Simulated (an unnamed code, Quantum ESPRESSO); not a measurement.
# MgTe (Fm-3m): zone-centre phonons, part 2 of 3

Aim: the zone-centre modes of MgTe (Fm-3m).

Quantum ESPRESSO 7.5; DFT LDA, scalar-relativistic, plane waves, PseudoDojo norm-conserving pseudopotentials.

So far. Step 2 (A probe with smearing): A gap of 0.35 eV opens on this mesh, so the crystal is taken as an insulator; the start stands at -2.3 GPa. Step 4 (Ground state): The cell stands at -0.015 GPa, close enough for phonons. The relaxed cell has a = 5.849 Å (conventional setting).

**5. Linear response at Γ**

At q = 0 one unit cell holds all displacements; symmetry groups them into irreducible representations that are solved one by one. The response to a field gives ε∞ and the Born charges, which polar modes need.

The input, ph.in:

```
phonons
&inputph
   prefix = 'x'
   outdir = './tmp'
   fildyn = 'g.dyn'
   tr2_ph = 1.0d-18
   epsil = .true.
/
0.000000000 0.000000000 0.000000000
```

Command:

```sh
$ OMP_NUM_THREADS=1 mpirun -n 4 ph.x -nk 4 -in ph.in > ph.out
```

What it wrote:

```text
[banners, grids, parts of the stress and lines that vanish by symmetry left out]
[banner, memory and clock lines left out]
Program PHONON v.7.5

     ./tmp/x.save/

     IMPORTANT: XC functional enforced from input :
     Exchange-correlation= PW
                           (   1   4   0   0   0   0   0)
     Any further DFT definition will be discarded
     Please, verify this is what you really want

     G-vector sticks info

     Reading collected, re-writing distributed wavefunctions in ./tmp/

     Number and degeneracy of irreps per q-point
       N         xq(1)         xq(2)         xq(3)   N irreps
       1   0.000000000   0.000000000   0.000000000       2
        3   3

     Calculation of q =    0.0000000   0.0000000   0.0000000

     phonons

     bravais-lattice index     =            2
     lattice parameter (alat)  =      11.0521  a.u.
     unit-cell volume          =     337.5008 (a.u.)^3
     number of atoms/cell      =            2
     number of atomic types    =            2
     kinetic-energy cut-off    =      84.0000  Ry
     charge density cut-off    =     336.0000  Ry
     convergence threshold     =      1.0E-18
     beta                      =       0.7000
     number of iterations used =            4
     Exchange-correlation= PW
                           (   1   4   0   0   0   0   0)

     celldm(1)=   11.05210  celldm(2)=    0.00000  celldm(3)=    0.00000
     celldm(4)=    0.00000  celldm(5)=    0.00000  celldm(6)=    0.00000

     crystal axes: (cart. coord. in units of alat)
               a(1) = ( -0.5000  0.0000  0.5000 )
               a(2) = (  0.0000  0.5000  0.5000 )
               a(3) = ( -0.5000  0.5000  0.0000 )

     reciprocal axes: (cart. coord. in units 2 pi/alat)
               b(1) = ( -1.0000 -1.0000  1.0000 )
               b(2) = (  1.0000  1.0000  1.0000 )
               b(3) = ( -1.0000  1.0000 -1.0000 )

     Atoms inside the unit cell:

     Cartesian axes

     site n.  atom      mass           positions (alat units)
        1  Mg     24.3050   tau(    1) = (    0.00000    0.00000    0.00000  )
        2  Te    127.6000   tau(    2) = (   -0.50000    0.50000    0.50000  )

     Computing dynamical matrix for
                    q = (   0.0000000   0.0000000   0.0000000 )

     49 Sym.Ops. (with q -> -q+G )

     G cutoff = 1039.6075  (  35053 G-vectors)     FFT grid: ( 45, 45, 45)
     number of k points=    72
                       cart. coord. in units 2pi/alat
        k(    1) = (   0.0000000   0.0000000   0.0000000), wk =   0.0011574
        k(    2) = (  -0.0833333   0.0833333  -0.0833333), wk =   0.0092593
        k(    3) = (  -0.1666667   0.1666667  -0.1666667), wk =   0.0092593
        [... further k-points left out ...]

     PseudoPot. # 1 for Mg read from file:
     ./pseudo/Mg.upf
     Pseudo is Norm-conserving, Zval = 10.0
     Using radial grid of 1510 points,  4 beta functions with:
                l(1) =   0
                l(2) =   0
                l(3) =   1
                l(4) =   1

     PseudoPot. # 2 for Te read from file:
     ./pseudo/Te.upf
     Pseudo is Norm-conserving + core correction, Zval = 16.0
     Using radial grid of 1278 points,  6 beta functions with:
                l(1) =   0
                l(2) =   0
                l(3) =   1
                l(4) =   1
                l(5) =   2
                l(6) =   2

     Mode symmetry, O_h (m-3m)  point group:

     Electric field:
     Dielectric constant
     Born effective charges as d Force / d E

     Atomic displacements:
     There are    2 irreducible representations

     Representation     1      3 modes -  To be done

     Representation     2      3 modes -  To be done

     Alpha used in Ewald sum =   2.8000

     Electric Fields Calculation

      thresh= 1.000E-02 alpha_mix =  0.700 |ddv_scf|^2 =  1.720E-07

      thresh= 4.147E-05 alpha_mix =  0.700 |ddv_scf|^2 =  2.243E-08

      thresh= 1.498E-05 alpha_mix =  0.700 |ddv_scf|^2 =  3.489E-10

      thresh= 1.868E-06 alpha_mix =  0.700 |ddv_scf|^2 =  3.829E-12

      thresh= 1.957E-07 alpha_mix =  0.700 |ddv_scf|^2 =  1.122E-13

      thresh= 3.350E-08 alpha_mix =  0.700 |ddv_scf|^2 =  2.051E-16

      thresh= 1.432E-09 alpha_mix =  0.700 |ddv_scf|^2 =  7.952E-18

      thresh= 2.820E-10 alpha_mix =  0.700 |ddv_scf|^2 =  1.214E-20

     End of electric fields calculation

          Dielectric constant in cartesian axis

          (       8.978188907      -0.000000000       0.000000000 )
          (      -0.000000000       8.978188907      -0.000000000 )
          (       0.000000000      -0.000000000       8.978188907 )

          Effective charges (d Force / dE) in cartesian axis without acoustic sum rule applied (asr)

           atom    1  Mg    Mean Z*:        2.66891
      Ex  (        2.66891        0.00000        0.00000 )
      Ey  (        0.00000        2.66891       -0.00000 )
      Ez  (        0.00000        0.00000        2.66891 )
           atom    2  Te    Mean Z*:       -2.67401
      Ex  (       -2.67401       -0.00000       -0.00000 )
      Ey  (       -0.00000       -2.67401        0.00000 )
      Ez  (       -0.00000        0.00000       -2.67401 )

          Effective charges Sum: Mean:       -0.00510
             -0.00510       -0.00000       -0.00000
             -0.00000       -0.00510        0.00000
             -0.00000        0.00000       -0.00510

          Effective charges (d Force / dE) in cartesian axis with asr applied:
           atom    1  Mg    Mean Z*:        2.67146
      E*x (        2.67146        0.00000        0.00000 )
      E*y (        0.00000        2.67146       -0.00000 )
      E*z (        0.00000       -0.00000        2.67146 )
           atom    2  Te    Mean Z*:       -2.67146
      E*x (       -2.67146       -0.00000       -0.00000 )
      E*y (       -0.00000       -2.67146        0.00000 )
      E*z (       -0.00000        0.00000       -2.67146 )

     Representation #   1 modes #   1   2   3

     Self-consistent Calculation

      thresh= 1.000E-02 alpha_mix =  0.700 |ddv_scf|^2 =  3.093E-06

      thresh= 1.759E-04 alpha_mix =  0.700 |ddv_scf|^2 =  8.216E-07

      thresh= 9.064E-05 alpha_mix =  0.700 |ddv_scf|^2 =  2.444E-10

      thresh= 1.563E-06 alpha_mix =  0.700 |ddv_scf|^2 =  6.414E-12

      thresh= 2.533E-07 alpha_mix =  0.700 |ddv_scf|^2 =  1.093E-13

      thresh= 3.307E-08 alpha_mix =  0.700 |ddv_scf|^2 =  1.285E-15

[...]
End of self-consistent calculation

     Convergence has been achieved

     Representation #   2 modes #   4   5   6

     Self-consistent Calculation

[...]
thresh= 2.243E-05 alpha_mix =  0.700 |ddv_scf|^2 =  3.262E-09

      thresh= 5.711E-06 alpha_mix =  0.700 |ddv_scf|^2 =  8.544E-11

      thresh= 9.244E-07 alpha_mix =  0.700 |ddv_scf|^2 =  7.190E-13

      thresh= 8.479E-08 alpha_mix =  0.700 |ddv_scf|^2 =  8.151E-15

      thresh= 9.028E-09 alpha_mix =  0.700 |ddv_scf|^2 =  2.053E-16

      thresh= 1.433E-09 alpha_mix =  0.700 |ddv_scf|^2 =  1.077E-18

      thresh= 1.038E-10 alpha_mix =  0.700 |ddv_scf|^2 =  1.952E-20

     End of self-consistent calculation

     Convergence has been achieved

     Number of q in the star =    1
     List of q in the star:
          1   0.000000000   0.000000000   0.000000000

          Dielectric constant in cartesian axis

          (       8.978188907      -0.000000000       0.000000000 )
          (      -0.000000000       8.978188907      -0.000000000 )
          (       0.000000000      -0.000000000       8.978188907 )

          Effective charges (d Force / dE) in cartesian axis without acoustic sum rule applied (asr)

           atom    1  Mg    Mean Z*:        2.66891
      Ex  (        2.66891        0.00000        0.00000 )
      Ey  (        0.00000        2.66891       -0.00000 )
      Ez  (        0.00000        0.00000        2.66891 )
           atom    2  Te    Mean Z*:       -2.67401
      Ex  (       -2.67401       -0.00000       -0.00000 )
      Ey  (       -0.00000       -2.67401        0.00000 )
      Ez  (       -0.00000        0.00000       -2.67401 )

          Effective charges Sum: Mean:       -0.00510
             -0.00510       -0.00000       -0.00000
             -0.00000       -0.00510        0.00000
             -0.00000        0.00000       -0.00510

          Effective charges (d Force / dE) in cartesian axis with asr applied:
           atom    1  Mg    Mean Z*:        2.67146
      E*x (        2.67146        0.00000        0.00000 )
      E*y (        0.00000        2.67146       -0.00000 )
      E*z (        0.00000       -0.00000        2.67146 )
           atom    2  Te    Mean Z*:       -2.67146
      E*x (       -2.67146       -0.00000       -0.00000 )
      E*y (       -0.00000       -2.67146        0.00000 )
      E*z (       -0.00000        0.00000       -2.67146 )

     Diagonalizing the dynamical matrix

     q = (    0.000000000   0.000000000   0.000000000 )

 **************************************************************************
     freq (    1) =       0.105340 [THz] =       3.513756 [cm-1]
     freq (    2) =       0.105340 [THz] =       3.513756 [cm-1]
     freq (    3) =       0.105340 [THz] =       3.513756 [cm-1]
     freq (    4) =       4.822450 [THz] =     160.859626 [cm-1]
     freq (    5) =       4.822450 [THz] =     160.859626 [cm-1]
     freq (    6) =       4.822450 [THz] =     160.859626 [cm-1]
 **************************************************************************

     Mode symmetry, O_h (m-3m)  point group:

     freq (   1-   3) =          3.5  [cm-1]   --> T_1u G_15  G_4- I
     freq (   4-   6) =        160.9  [cm-1]   --> T_1u G_15  G_4- I
```

Numbers from this step:

```yaml
miss_of_the_charge_sum_rule: 0.005100 e
largest_acoustic_frequency_at_the_zone_centre_before_the_sum_rule: 3.51 cm⁻¹
highest_optical_zone_centre_mode_no_lo_to_term: 160.9 cm⁻¹
lowest_optical_zone_centre_mode: 160.9 cm⁻¹
mean_high_frequency_dielectric_constant: 8.978
largest_born_charge_in_size_third_of_the_trace: 2.674 e
```

Optical modes; normalised displacements of the dynamical-matrix file. Modes at Γ, with each element's share of the kinetic energy:

| mode | frequency (cm⁻¹) | symmetry | Mg % | Te % |
| --- | --- | --- | --- | --- |
| 1 | 160.9 | T1u | 84 | 16 |
| 2 | 160.9 | T1u | 84 | 16 |
| 3 | 160.9 | T1u | 84 | 16 |

Displacements in mode 1 (160.9 cm⁻¹), the largest set to 1:
```
Mg1  1.00  0.75  0.00
Te2 -0.19 -0.14  0.00
```

Born charge (rows field, columns displacement), before the sum rule (e), principal values of the symmetric part by kind of site:

| atom | atoms with these values | low | middle | high | mean |
| --- | --- | --- | --- | --- | --- |
| Mg1 | 1 | 2.67 | 2.67 | 2.67 | 2.67 |
| Te2 | 1 | -2.67 | -2.67 | -2.67 | -2.67 |

In full for Te2:

```
-2.67  0.00  0.00
 0.00 -2.67  0.00
 0.00  0.00 -2.67
```

High-frequency dielectric tensor:

```
8.98 0.00 0.00
0.00 8.98 0.00
0.00 0.00 8.98
```

The acoustic modes at Γ come out as far as 3.5 cm⁻¹ from zero, where they should vanish, a small numerical error; the Born charges miss their sum rule by 0.0051 e, which is good.

**6. Modes with the sum rule**

A rigid shift of the crystal must cost nothing, but grids and finite bases break this; the acoustic sum rule is imposed before the matrix is diagonalised again. With Born charges the intensities follow, and the static dielectric tensor.

The input, dynmat.in:

```
&input
   fildyn = 'g.dyn'
   asr = 'simple'
   lperm = .true.
/
```

Command:

```sh
$ dynmat.x -in dynmat.in > dynmat.out
```

What it wrote:

```text
[banner, memory and clock lines left out]
Program DYNMAT v.7.5

     Reading Dynamical Matrix from file g.dyn
     ...Force constants read
     ...epsilon and Z* read
     A direction for q was not specified:TO-LO splitting will be absent

     Polarizability (A^3 units)
     multiply by 0.273269 for Clausius-Mossotti correction
        31.752113   -0.000000    0.000000
        -0.000000   31.752113   -0.000000
         0.000000   -0.000000   31.752113

     IR activities are in (D/A)^2/amu units

# mode   [cm-1]    [THz]      IR
    1     -0.00   -0.0000    0.0000
    2     -0.00   -0.0000    0.0000
    3      0.00    0.0000    0.0000
    4    160.61    4.8150    8.0647
    5    160.61    4.8150    8.0647
    6    160.61    4.8150    8.0647

Electronic dielectric permittivity tensor (relative, adimensional)
         8.978189   -0.000000    0.000000
        -0.000000    8.978189   -0.000000
         0.000000   -0.000000    8.978189

 ... with zone-center polar mode contributions
        22.310948   -0.000000   -0.000000
        -0.000000   22.310948    0.000000
        -0.000000    0.000000   22.310948
```

Read from the output:

* highest optical zone-centre mode (no LO-TO term): 160.6 cm⁻¹
* lowest optical zone-centre mode: 160.6 cm⁻¹
* mean static dielectric constant: 22.31

Zone-centre frequencies as printed; negative means imaginary. Modes:

| mode | frequency (cm⁻¹) |
| --- | --- |
| 1 | 0 |
| 2 | 0 |
| 3 | 0 |
| 4 | 160.6 |
| 5 | 160.6 |
| 6 | 160.6 |

Degenerate modes summed, no LO-TO term. Infrared lines, with heights relative to the strongest:

| position (cm⁻¹) | lines merged | label | IR intensity, relative |
| --- | --- | --- | --- |
| 161 | 3 | T1u | 100 |

Static dielectric tensor (ions relaxed, fixed cell):

```
22.31  0.00  0.00
 0.00 22.31  0.00
 0.00  0.00 22.31
```

The rule moves no optical mode by more than 0.3 cm⁻¹.

**7. Sum rules set otherwise (asr crystal)**

The rule can be imposed in more than one way; the choices should agree where the raw error is small.

The input, dynmat.in:

```
&input
   fildyn = 'g.dyn'
   asr = 'crystal'
   lperm = .true.
/
```

Command:

```sh
$ dynmat.x -in dynmat.in > dynmat.out
```

What it wrote:

```text
[banner, memory and clock lines left out]
Program DYNMAT v.7.5

     Reading Dynamical Matrix from file g.dyn
     ...Force constants read
     ...epsilon and Z* read
     Acoustic Sum Rule: || Z*(ASR) - Z*(orig)|| =    6.247658E-03
     Acoustic Sum Rule: ||dyn(ASR) - dyn(orig)||=    2.864424E-04
     A direction for q was not specified:TO-LO splitting will be absent

     Polarizability (A^3 units)
     multiply by 0.273269 for Clausius-Mossotti correction
        31.752113   -0.000000    0.000000
        -0.000000   31.752113   -0.000000
         0.000000   -0.000000   31.752113

     IR activities are in (D/A)^2/amu units

# mode   [cm-1]    [THz]      IR
    1     -0.00   -0.0000    0.0000
    2     -0.00   -0.0000    0.0000
    3      0.00    0.0000    0.0000
    4    160.68    4.8171    8.0647
    5    160.68    4.8171    8.0647
    6    160.68    4.8171    8.0647

Electronic dielectric permittivity tensor (relative, adimensional)
         8.978189   -0.000000    0.000000
        -0.000000    8.978189   -0.000000
         0.000000   -0.000000    8.978189

 ... with zone-center polar mode contributions
        22.299040    0.000000   -0.000000
         0.000000   22.299040    0.000000
        -0.000000    0.000000   22.299040
```

Read from the output:

```yaml
highest_optical_zone_centre_mode_no_lo_to_term: 160.7 cm⁻¹
lowest_optical_zone_centre_mode: 160.7 cm⁻¹
mean_static_dielectric_constant: 22.30
```

Zone-centre frequencies as printed; negative means imaginary. Modes:

| mode | frequency (cm⁻¹) |
| --- | --- |
| 1 | 0 |
| 2 | 0 |
| 3 | 0 |
| 4 | 160.7 |
| 5 | 160.7 |
| 6 | 160.7 |

Against the first rule no mode moves by more than 0.1 cm⁻¹.

**8. Sum rules set otherwise: a sum rule for molecules or wires on a crystal**

This rule also removes rotations, which suits molecules and not a crystal; it is tried to see the harm.

The input, dynmat.in:

```
&input
   fildyn = 'g.dyn'
   asr = 'zero-dim'
   lperm = .true.
/
```

Command:

```sh
$ dynmat.x -in dynmat.in > dynmat.out
```

What it wrote:

```text
[banner, memory and clock lines left out]
Program DYNMAT v.7.5

     Reading Dynamical Matrix from file g.dyn
     ...Force constants read
     ...epsilon and Z* read
     Acoustic Sum Rule: || Z*(ASR) - Z*(orig)|| =    5.342918E+00
     Acoustic Sum Rule: ||dyn(ASR) - dyn(orig)||=    1.128433E-01
     A direction for q was not specified:TO-LO splitting will be absent

     Polarizability (A^3 units)
     multiply by 0.273269 for Clausius-Mossotti correction
        31.752113   -0.000000    0.000000
        -0.000000   31.752113   -0.000000
         0.000000   -0.000000   31.752113

     IR activities are in (D/A)^2/amu units

# mode   [cm-1]    [THz]      IR
    1     -0.00   -0.0000    0.0000
    2     -0.00   -0.0000    0.0000
    3     -0.00   -0.0000    0.0000
    4     -0.00   -0.0000    0.0000
    5      0.00    0.0000    0.0000
    6    160.68    4.8171    8.0647

Electronic dielectric permittivity tensor (relative, adimensional)
         8.978189   -0.000000    0.000000
        -0.000000    8.978189   -0.000000
         0.000000   -0.000000    8.978189

 ... with zone-center polar mode contributions
        13.418473   -4.440284   -4.440284
        -4.440284   13.418473    4.440284
        -4.440284    4.440284   13.418473
```

The run ended normally, but on settings that are not sound.

The fault: a sum rule for molecules or wires on a crystal; 2 optical modes are projected out to zero frequency, as if they were rotations, and the static dielectric tensor is spoilt.

For a crystal the rule has to be 'simple' or 'crystal'.

Zone-centre frequencies as printed; negative means imaginary. Modes:

| mode | frequency (cm⁻¹) |
| --- | --- |
| 1 | 0 |
| 2 | 0 |
| 3 | 0 |
| 4 | 0 |
| 5 | 0 |
| 6 | 160.7 |

**9. Modes along a direction of q (1 0 0)**

A longitudinal polar mode sets up a macroscopic field that stiffens it; the term hangs on the direction from which q goes to zero.

The input, dynmat.in:

```
&input
   fildyn = 'g.dyn'
   asr = 'simple'
   q(1) = 1.0
   q(2) = 0.0
   q(3) = 0.0
/
```

Command:

```sh
$ dynmat.x -in dynmat.in > dynmat.out
```

What it wrote:

```text
[banner, memory and clock lines left out]
Program DYNMAT v.7.5

     Reading Dynamical Matrix from file g.dyn
     ...Force constants read
     ...epsilon and Z* read

     Polarizability (A^3 units)
     multiply by 0.273269 for Clausius-Mossotti correction
        31.752113   -0.000000    0.000000
        -0.000000   31.752113   -0.000000
         0.000000   -0.000000   31.752113

     IR activities are in (D/A)^2/amu units

# mode   [cm-1]    [THz]      IR
    1     -0.00   -0.0000    0.0000
    2     -0.00   -0.0000    0.0000
    3     -0.00   -0.0000    0.0000
    4    160.61    4.8150    8.0647
    5    160.61    4.8150    8.0647
    6    253.18    7.5903    8.0647
```

Numbers from this step:

```yaml
highest_mode_moved_by_the_lo_to_term: 253.2 cm⁻¹
```

Zone-centre frequencies as printed; negative means imaginary. Modes:

| mode | frequency (cm⁻¹) |
| --- | --- |
| 1 | 0 |
| 2 | 0 |
| 3 | 0 |
| 4 | 160.6 |
| 5 | 160.6 |
| 6 | 253.2 |

The field moves one mode, from 161 to 253 cm⁻¹; the others stay.

(Continued in part 3 of 3.)

[Host names and launcher messages were left out of these logs when they were recorded.]

[Logs are printed without paths, hosts, clocks, repeated set-up lines and the standing remarks that a program may print on its own settings, such as how far it seeks lower states.]

[Hosts, paths, dates, database ids (printed as entryN), source tags and the programs' standing remarks are cut or masked in the printed files.]
